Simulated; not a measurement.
# MoS2 (model structure): what the settings do to the optical spectrum

Settings are changed, step by step, from a base run on MoS2 (model structure). The structure is a model built here, which may or may not match a known phase.

Program: an electronic-structure code. Level of theory: DFT, PBE, plane-wave PAW, default files, scalar-relativistic, independent-particle optical response without local fields. Results are calculated unless marked as measured.

### 1. Starting point

The cell holds 3 atoms: 1 Mo and 2 S. Its edges and angles: a = 3.122 Å, b = 3.122 Å, c = 29.917 Å, α = 90.0°, β = 90.0°, γ = 120.0°. All W replaced by Mo in a single layer of WS2. Vacuum lies along c. The height across the vacuum is the one that the program set for its solve, not the one typed.

### 2. Relaxation

The structure was built or cut out here, so it is relaxed before any spectrum is computed.

This step: DFT, PBE, plane-wave PAW, default files, scalar-relativistic, relaxation.

input.yaml

```yaml
crystal:
  lattice:
    - [3.12189991, 0.0, 0.0]
    - [-1.56094996, 2.70364463, 0.0]
    - [0.0, 0.0, 19.11892362]
  atoms:
    - { symbol: Mo, position: [0.66666667, 0.33333333, 0.5] }
    - { symbol: S, position: [0.0, 0.0, 0.5799877] }
    - { symbol: S, position: [0.0, 0.0, 0.4200123] }
  periodic: [true, true, false]
kpoints:
  mp_grid: { grid: [10, 10, 1] }
scf:
  occupations: { method: fermi_dirac, width: 0.05 }
hamiltonian:
  xc: pbe
  pseudopotentials: { kind: paw }
output:
  forces: true
  stress: true
relax:
  f_tol: 0.02
  max_steps: 50
  cell: {}
```

The run is started by

```console
dft run input.yaml --threads 4 --pin off --max-ram 8192MiB --backend cpu --events-out ev --progress --plain --runs-dir out
```

Numbers of over 12 decimals in the logs are rounded to 6 here.

Output:

```text
[...]
cell:  # Å, volume = 262.7976 Å³
    - [3.184825, 2.944936330195944e-9, 0]
    - [-1.592412, 2.758139, 0]
    - [0, 0, 29.917115]
  atoms:
    - { symbol: Mo, position: [0.666667, 0.333333, 0.319532] }
    - { symbol: S, position: [2.4671622746470687e-17, 3.70074342231036e-17, 0.371767] }
    - { symbol: S, position: [2.4671622746470687e-17, 3.70074342231036e-17, 0.267296] }
[key lines of the parts left out:]
SCF converged after 6 iterations
Free energy (F): -6762.816054 eV
Fermi energy:    -5.065532 eV
P = ½ c Tr σ = -0.0117 N/m
```

It took 6.2 s on 4 threads of AMD EPYC 7R43, shared host; peak memory 0.56 GiB; 22 s of CPU time.

With the open boundary the program solves in a cell lengthened to 29.9 Å along the normal; volumes below are of that cell.

Step by step:

| step | energy less that of the first step (eV) | largest force component (eV/Å) | volume (Å³) |
| --- | --- | --- | --- |
| 1 | 0.0000 | 1.1116 | 252.52 |
| 2 | -0.0946 | 0.1170 | 261.86 |
| 3 | -0.0952 | 0.0474 | 263.78 |
| 4 | -0.0956 | 0.0020 | 262.80 |
| 5* | -0.0959 | 0.0021 | 262.80 |

Relaxation steps marked * repeat the geometry before them on a plane-wave basis chosen anew for their cell, so energy and pressure can jump there.

The run keeps the 12 symmetry operations that it works with, so distortions that break them were not tested.

| cell as run | before | after | change |
| --- | --- | --- | --- |
| a (Å) | 3.122 | 3.185 | +2.0 % |
| b (Å) | 3.122 | 3.185 | +2.0 % |

The atoms that moved most (Å, along periodic axes as changes of fractional coordinates times the final cell, across vacuum about the mean position):

| atom | dx | dy | dz | length |
| --- | --- | --- | --- | --- |
| S3 | 0.000 | 0.000 | -0.033 | 0.033 |
| S2 | 0.000 | 0.000 | 0.033 | 0.033 |

Final coordinates:

```xyz
3
Lattice="3.1848 0.0000 0.0000 -1.5924 2.7581 0.0000 0.0000 0.0000 29.9171" Properties=species:S:1:pos:R:3
Mo    1.5924    0.9194    9.5595
S     0.0000    0.0000   11.1222
S     0.0000    0.0000    7.9967
```

The relaxation ends with a largest force component of 0.0021 eV/Å.

### 3. Spectrum

The spectrum is a sum over vertical transitions between filled and empty bands at the fixed density, so many empty bands are needed.

This step: DFT, PBE, plane-wave PAW, default files, scalar-relativistic, independent-particle optical response without local fields.

input.yaml

```yaml
crystal:
  lattice:
    - [3.1848245379, 2.9e-09, 0.0]
    - [-1.5924122715, 2.758138955, 0.0]
    - [0.0, 0.0, 18.13]
  atoms:
    - { symbol: Mo, position: [0.6666666667, 0.3333333333, 0.5] }
    - { symbol: S, position: [0.0, 0.0, 0.5861963041] }
    - { symbol: S, position: [0.0, 0.0, 0.4138036959] }
kpoints:
  mp_grid: { grid: [10, 10, 1] }
scf:
  occupations: { method: fixed }
hamiltonian:
  xc: pbe
  pseudopotentials: { kind: paw }
output:
  optics:
    e_range: [0, 15]
    de: 0.05
    sigma: 0.1
    nscf_kmesh: { grid: [18, 18, 1] }
    bands: { spectra_wanted_up_to: 15 }
```

Output:

```text
[...]
Crystal: 3 atoms, lattice volume = 159.257 Å³
Basis set: ecut = 420 eV, 3121 PW (Γ)
Bands: 17, of which v1, the nominal top of the filled ones, is band 13 counted from 1 (12 counted from 0)
[...]
k-points: 14 of 100 (time reversal used)
[...]
SCF 1 converged in 9 iterations: F = -6762.816222 eV  dr2 = 3.49e-12
[...]
SCF converged after 9 iterations
Free energy (F): -6762.816222 eV
[...]
Fermi energy:    -0.497308 eV
[...]
(head of the table of spectra)
# eps_inf(xx yy zz) = 6.084404 6.084404 3.510332
# eps_inf_bands = all
# eps_inf_summed_bands(xx yy zz) = 6.064137 6.064137 3.491550
# eps_inf_completed(xx yy zz) = 6.084404 6.084404 3.510332
# k_sum = mesh_cells
# eps2_relative_error = 0.0008
# eps_inf_relative_error = 0.0037
# f_sum_n_eff(xx yy zz) = 19.732141 19.732141 19.913130 of n_electrons = 26.000000
# f_sum_n_eff_momentum_only(xx yy zz) = 21.348690 21.348690 21.474297
# n_bands = 48
# n_bands_set_by = photon_energy
# valid_up_to_ev = 19.410224
# evaluated_top_ev = 86.300000
# all_electron_strengths = true
# band_completion = completed
# lanczos_steps = 9
# wanted_up_to_ev = 15.000000
# change_inside_cells = 0.0004 (estimated)
```

Wall time 18 s (4 threads); peak memory 0.99 GiB; 71 s of CPU time.

Read-outs, printed or worked out from the files:

| Quantity | Value |
| --- | --- |
| static polarisability along x | 7.335 Å |
| onset (0.5 % absorbance, or the direct gap if higher) | 1.675 eV |
| strongest absorbance peak | 2.850 eV |
| peak absorbance | 29.41 % |
| least direct gap on the mesh | 1.675 eV |
| bands summed | 48 |
| spectra valid up to | 19.41 eV |
| program's estimate of the k-sum error in Im epsilon | 0.08 % |
| electrons in the f-sum | 19.73 |

The absorbance of the free sheet, E ∥ x or y has structure finer than the step of the table below, so its rows give means over 0.5 eV, whole bins alone (the curve runs from 0 to 15 eV). Peaks (eV: height): 2.85: 29.4, 4.35: 18.8, 6.25: 16.3, 7.70: 9.85, 10.75: 18.6, 12.15: 14.5.

Absorbance of the free sheet, E ∥ x or y against photon energy; means over each step:

| photon energy (eV) | absorbance of the free sheet, E ∥ x or y (%) |
| --- | --- |
| 1.0 | 0 |
| 1.5 | 0.741 |
| 2.0 | 4.58 |
| 2.5 | 13.1 |
| 3.0 | 19.8 |
| 3.5 | 14.9 |
| 4.0 | 15.0 |
| 4.5 | 16.7 |
| 5.0 | 15.5 |
| 5.5 | 12.6 |
| 6.0 | 14.8 |
| 6.5 | 11.2 |
| 7.0 | 8.79 |
| 7.5 | 9.04 |
| 8.0 | 4.73 |
| 8.5 | 4.38 |
| 9.0 | 8.16 |
| 9.5 | 9.25 |
| 10.0 | 11.7 |
| 10.5 | 17.1 |
| 11.0 | 16.1 |
| 11.5 | 12.4 |
| 12.0 | 12.9 |
| 12.5 | 10.9 |
| 13.0 | 10.2 |
| 13.5 | 9.71 |
| 14.0 | 8.97 |
| 14.5 | 7.80 |

### 4. Coarser mesh, 6×6×1

The spectrum is a sum over the zone, so the mesh is the first thing to converge.

input.yaml: that of step 3 with these lines changed.

```diff
@@ -21,3 +21,3 @@
     sigma: 0.1
-    nscf_kmesh: { grid: [18, 18, 1] }
+    nscf_kmesh: { grid: [6, 6, 1] }
     bands: { spectra_wanted_up_to: 15 }
```

Output:

```text
[...]
Crystal: 3 atoms, lattice volume = 159.257 Å³
Basis set: ecut = 420 eV, 3121 PW (Γ)
Bands: 17, of which v1, the nominal top of the filled ones, is band 13 counted from 1 (12 counted from 0)
[...]
k-points: 14 of 100 (time reversal used)
[...]
SCF 1 converged in 9 iterations: F = -6762.816222 eV  dr2 = 3.49e-12
[...]
SCF converged after 9 iterations
Free energy (F): -6762.816222 eV
[...]
Fermi energy:    -0.497308 eV
[...]
(head of the table of spectra)
# eps_inf(xx yy zz) = 6.084700 6.084700 3.510538
# eps_inf_bands = all
# eps_inf_summed_bands(xx yy zz) = 6.064451 6.064451 3.491588
# eps_inf_completed(xx yy zz) = 6.084700 6.084700 3.510538
# k_sum = mesh_cells
# eps2_relative_error = 0.0020
# eps_inf_relative_error = 0.0038
# f_sum_n_eff(xx yy zz) = 19.732916 19.732916 19.913675 of n_electrons = 26.000000
# f_sum_n_eff_momentum_only(xx yy zz) = 21.350939 21.350939 21.483147
# n_bands = 48
# n_bands_set_by = photon_energy
# valid_up_to_ev = 19.410224
# evaluated_top_ev = 86.300000
# all_electron_strengths = true
# band_completion = completed
# lanczos_steps = 9
# wanted_up_to_ev = 15.000000
# change_inside_cells = 0.0011 (estimated)
```

Run time: 5.9 s. Hardware: 4 threads; peak memory 0.76 GiB; 22 s of CPU time.

Read-outs, printed or worked out from the files:

- static polarisability along x: 7.336 Å
- program's estimate of the k-sum error in Im epsilon: 0.2 %

The absorbance of the free sheet has structure finer than the step of the table below, so its rows give means over 0.5 eV, whole bins alone (the curve runs from 0 to 15 eV). Peaks (eV: height): base run 2.85: 29.4, 4.35: 18.8, 6.25: 16.3, 7.70: 9.85, 10.75: 18.6, 12.15: 14.5; coarser mesh, 6×6×1 2.85: 29.4, 4.35: 18.8, 6.25: 16.2, 7.70: 9.86, 10.75: 18.6, 12.15: 14.6.

The runs together. Absorbance of the free sheet against photon energy; means over each step:

| photon energy (eV) | base run (%) | coarser mesh, 6×6×1 (%) |
| --- | --- | --- |
| 1.0 | 0 | 0 |
| 1.5 | 0.741 | 0.742 |
| 2.0 | 4.58 | 4.58 |
| 2.5 | 13.1 | 13.1 |
| 3.0 | 19.8 | 19.8 |
| 3.5 | 14.9 | 14.9 |
| 4.0 | 15.0 | 15.0 |
| 4.5 | 16.7 | 16.7 |
| 5.0 | 15.5 | 15.5 |
| 5.5 | 12.6 | 12.6 |
| 6.0 | 14.8 | 14.8 |
| 6.5 | 11.2 | 11.2 |
| 7.0 | 8.79 | 8.80 |
| 7.5 | 9.04 | 9.04 |
| 8.0 | 4.73 | 4.73 |
| 8.5 | 4.38 | 4.39 |
| 9.0 | 8.16 | 8.16 |
| 9.5 | 9.25 | 9.26 |
| 10.0 | 11.7 | 11.7 |
| 10.5 | 17.1 | 17.1 |
| 11.0 | 16.1 | 16.1 |
| 11.5 | 12.4 | 12.4 |
| 12.0 | 12.9 | 12.9 |
| 12.5 | 10.9 | 10.9 |
| 13.0 | 10.2 | 10.2 |
| 13.5 | 9.71 | 9.70 |
| 14.0 | 8.97 | 8.98 |
| 14.5 | 7.80 | 7.79 |

The static polarisability stays at 7.34 Å, the least direct gap stays at 1.67 eV, the onset stays at 1.67 eV and the strongest peak stays at 2.85 eV, in 32 % of the base run's time.

### 5. Uniaxial strain, x -2.0 %

Deforming the cell changes overlaps and with them gaps and oscillator strengths.

input.yaml, the sections that differ from step 4:

```yaml
crystal:
  lattice:
    - [3.1211280472, 2.9e-09, 0.0]
    - [-1.5605640261, 2.758138955, 0.0]
    - [0.0, 0.0, 18.13]
  atoms:
    - { symbol: Mo, position: [0.6666666667, 0.3333333333, 0.5] }
    - { symbol: S, position: [0.0, 0.0, 0.5861963041] }
    - { symbol: S, position: [0.0, 0.0, 0.4138036959] }
output:
  optics:
    e_range: [0, 15]
    de: 0.05
    sigma: 0.1
    nscf_kmesh: { grid: [18, 18, 1] }
    bands: { spectra_wanted_up_to: 15 }
# kpoints, scf, hamiltonian: as in step 4
```

Output:

```text
[...]
Crystal: 3 atoms, lattice volume = 156.072 Å³
Basis set: ecut = 420 eV, 3037 PW (Γ)
Bands: 17, of which v1, the nominal top of the filled ones, is band 13 counted from 1 (12 counted from 0)
[...]
k-points: 31 of 100 (time reversal used)
[...]
SCF 1 converged in 10 iterations: F = -6762.798570 eV  dr2 = 6.34e-12
[...]
SCF converged after 10 iterations
Free energy (F): -6762.798570 eV
[...]
Fermi energy:    -0.450798 eV
[...]
(head of the table of spectra)
# eps_inf(xx yy zz) = 5.957240 6.040050 3.536733
# eps_inf_bands = all
# eps_inf_summed_bands(xx yy zz) = 5.936644 6.019273 3.517582
# eps_inf_completed(xx yy zz) = 5.957240 6.040050 3.536733
# k_sum = mesh_cells
# eps2_relative_error = 0.0007
# eps_inf_relative_error = 0.0038
# f_sum_n_eff(xx yy zz) = 19.732012 19.722482 19.919862 of n_electrons = 26.000000
# f_sum_n_eff_momentum_only(xx yy zz) = 21.353130 21.341037 21.483764
# n_bands = 47
# n_bands_set_by = photon_energy
# valid_up_to_ev = 19.355099
# evaluated_top_ev = 86.450000
# all_electron_strengths = true
# band_completion = completed
# lanczos_steps = 8
# wanted_up_to_ev = 15.000000
# change_inside_cells = 0.0003 (estimated)
```

Wall time 35 s (4 threads); peak memory 1.3 GiB; 2.3 min of CPU time.

Read-outs, printed or worked out from the files:

```
static polarisability along x                         : 7.152 Å
onset (0.5 % absorbance, or the direct gap if higher) : 1.771 eV
strongest absorbance peak                             : 2.799 eV
peak absorbance                                       : 25.51 %
least direct gap on the mesh                          : 1.771 eV
bands summed                                          : 47
spectra valid up to                                   : 19.36 eV
program's estimate of the k-sum error in Im epsilon   : 0.07 %
```

The atoms keep their fractional positions in the strained cell; they aren't relaxed.

The static polarisability goes from 7.34 to 7.15 Å, the least direct gap goes from 1.67 to 1.77 eV, the onset goes from 1.67 to 1.77 eV and the strongest peak goes from 2.85 to 2.80 eV, at 1.9 times the base run's time.

### 6. Another setting tried

In this try the input is made faulty on purpose, to show what that does.

input.yaml: that of step 5 with these lines changed.

```diff
@@ -2,4 +2,4 @@
   lattice:
-    - [3.1211280472, 2.9e-09, 0.0]
-    - [-1.5605640261, 2.758138955, 0.0]
+    - [3.1848245379, 2.9e-09, 0.0]
+    - [-1.5924122715, 2.758138955, 0.0]
     - [0.0, 0.0, 18.13]
@@ -13,2 +13,3 @@
   occupations: { method: fixed }
+  max_iter: 60
 hamiltonian:
@@ -23 +24,2 @@
     bands: { spectra_wanted_up_to: 15 }
+    scheme: cold
```

Output:

```text
Error: YAML parse error: error: line 25 column 13: output.optics.scheme: cold is refused: its kernel is skewed, so a line and its antiresonant partner do not cancel as a pair of levels closes, which can overweight such pairs tenfold and more. Type one of fermi_dirac, gaussian, methfessel_paxton (the default is gaussian). cold is still served as scf.occupations.method
  --> <input>:25:13
   |
23 |     nscf_kmesh: { grid: [18, 18, 1] }
24 |     bands: { spectra_wanted_up_to: 15 }
25 |     scheme: cold
```

The job ended after 0.04 s (4 threads; peak memory 0.03 GiB).

The run ended with an error.

The fault put into the input: cold smearing asked as the line shape (output.optics.scheme = "cold").

The base run's input doesn't have this fault.

### 7. Spin-orbit coupling

Does spin-orbit coupling matter here? It needs spinor wave functions, so it costs several times more.

This step: DFT, PBE, plane-wave PAW, default files, with spin-orbit coupling, independent-particle optical response without local fields.

input.yaml: that of step 6 with these lines changed.

```diff
@@ -13,6 +13,8 @@
   occupations: { method: fixed }
-  max_iter: 60
 hamiltonian:
   xc: pbe
-  pseudopotentials: { kind: paw }
+  pseudopotentials: { kind: paw_fr }
+magnetization:
+  noncollinear: true
+  spin_orbit: true
 output:
@@ -24,2 +26 @@
     bands: { spectra_wanted_up_to: 15 }
-    scheme: cold
```

Output:

```text
[...]
Crystal: 3 atoms, lattice volume = 159.257 Å³
Basis set: ecut = 420 eV, 3121 PW (Γ)
Bands: 34, of which v1, the nominal top of the filled ones, is band 26 counted from 1 (25 counted from 0)
[...]
k-points: 14 of 100 (time reversal used)
[...]
SCF 1 converged in 11 iterations: F = -6763.994702 eV  dr2 = 8.65e-13
[...]
SCF converged after 11 iterations
Magnetization: |M| = 0.0000 μB,  M = (+0.0000, +0.0000, +0.0000) μB
[...]
Free energy (F): -6763.994702 eV
[...]
Fermi energy:    -0.492043 eV
[...]
(head of the table of spectra)
# eps_inf(xx yy zz) = 6.089946 6.089946 3.510816
# eps_inf_bands = all
# eps_inf_summed_bands(xx yy zz) = 6.069048 6.069048 3.491489
# eps_inf_completed(xx yy zz) = 6.089946 6.089946 3.510816
# k_sum = mesh_cells
# eps2_relative_error = 0.0007
# eps_inf_relative_error = 0.0037
# f_sum_n_eff(xx yy zz) = 19.682427 19.682427 19.869813 of n_electrons = 26.000000
# f_sum_n_eff_momentum_only(xx yy zz) = 21.298283 21.298283 21.433571
# n_bands = 94
# n_bands_set_by = photon_energy
# valid_up_to_ev = 19.175182
# evaluated_top_ev = 86.200000
# all_electron_strengths = true
# band_completion = completed
# lanczos_steps = 9
# wanted_up_to_ev = 15.000000
# change_inside_cells = 0.0004 (estimated)
```

Wall time 1.8 min (4 threads); peak memory 2 GiB.

This step gave:

| Item | Value |
| --- | --- |
| static polarisability along x | 7.343 Å |
| onset (0.5 % absorbance, or the direct gap if higher) | 1.596 eV |
| strongest absorbance peak | 2.867 eV |
| peak absorbance | 27.41 % |
| least direct gap on the mesh | 1.596 eV |
| bands summed | 94 |
| spectra valid up to | 19.18 eV |
| electrons in the f-sum | 19.68 |

(Part 1 of 2 ends here.)

[Logs are printed without paths, hosts, clocks, repeated set-up lines and the standing remarks that a program may print on its own settings, such as how far it seeks lower states.]

[Hosts, paths, dates, database ids (printed as entryN), source tags and the programs' standing remarks are cut or masked in the printed files.]
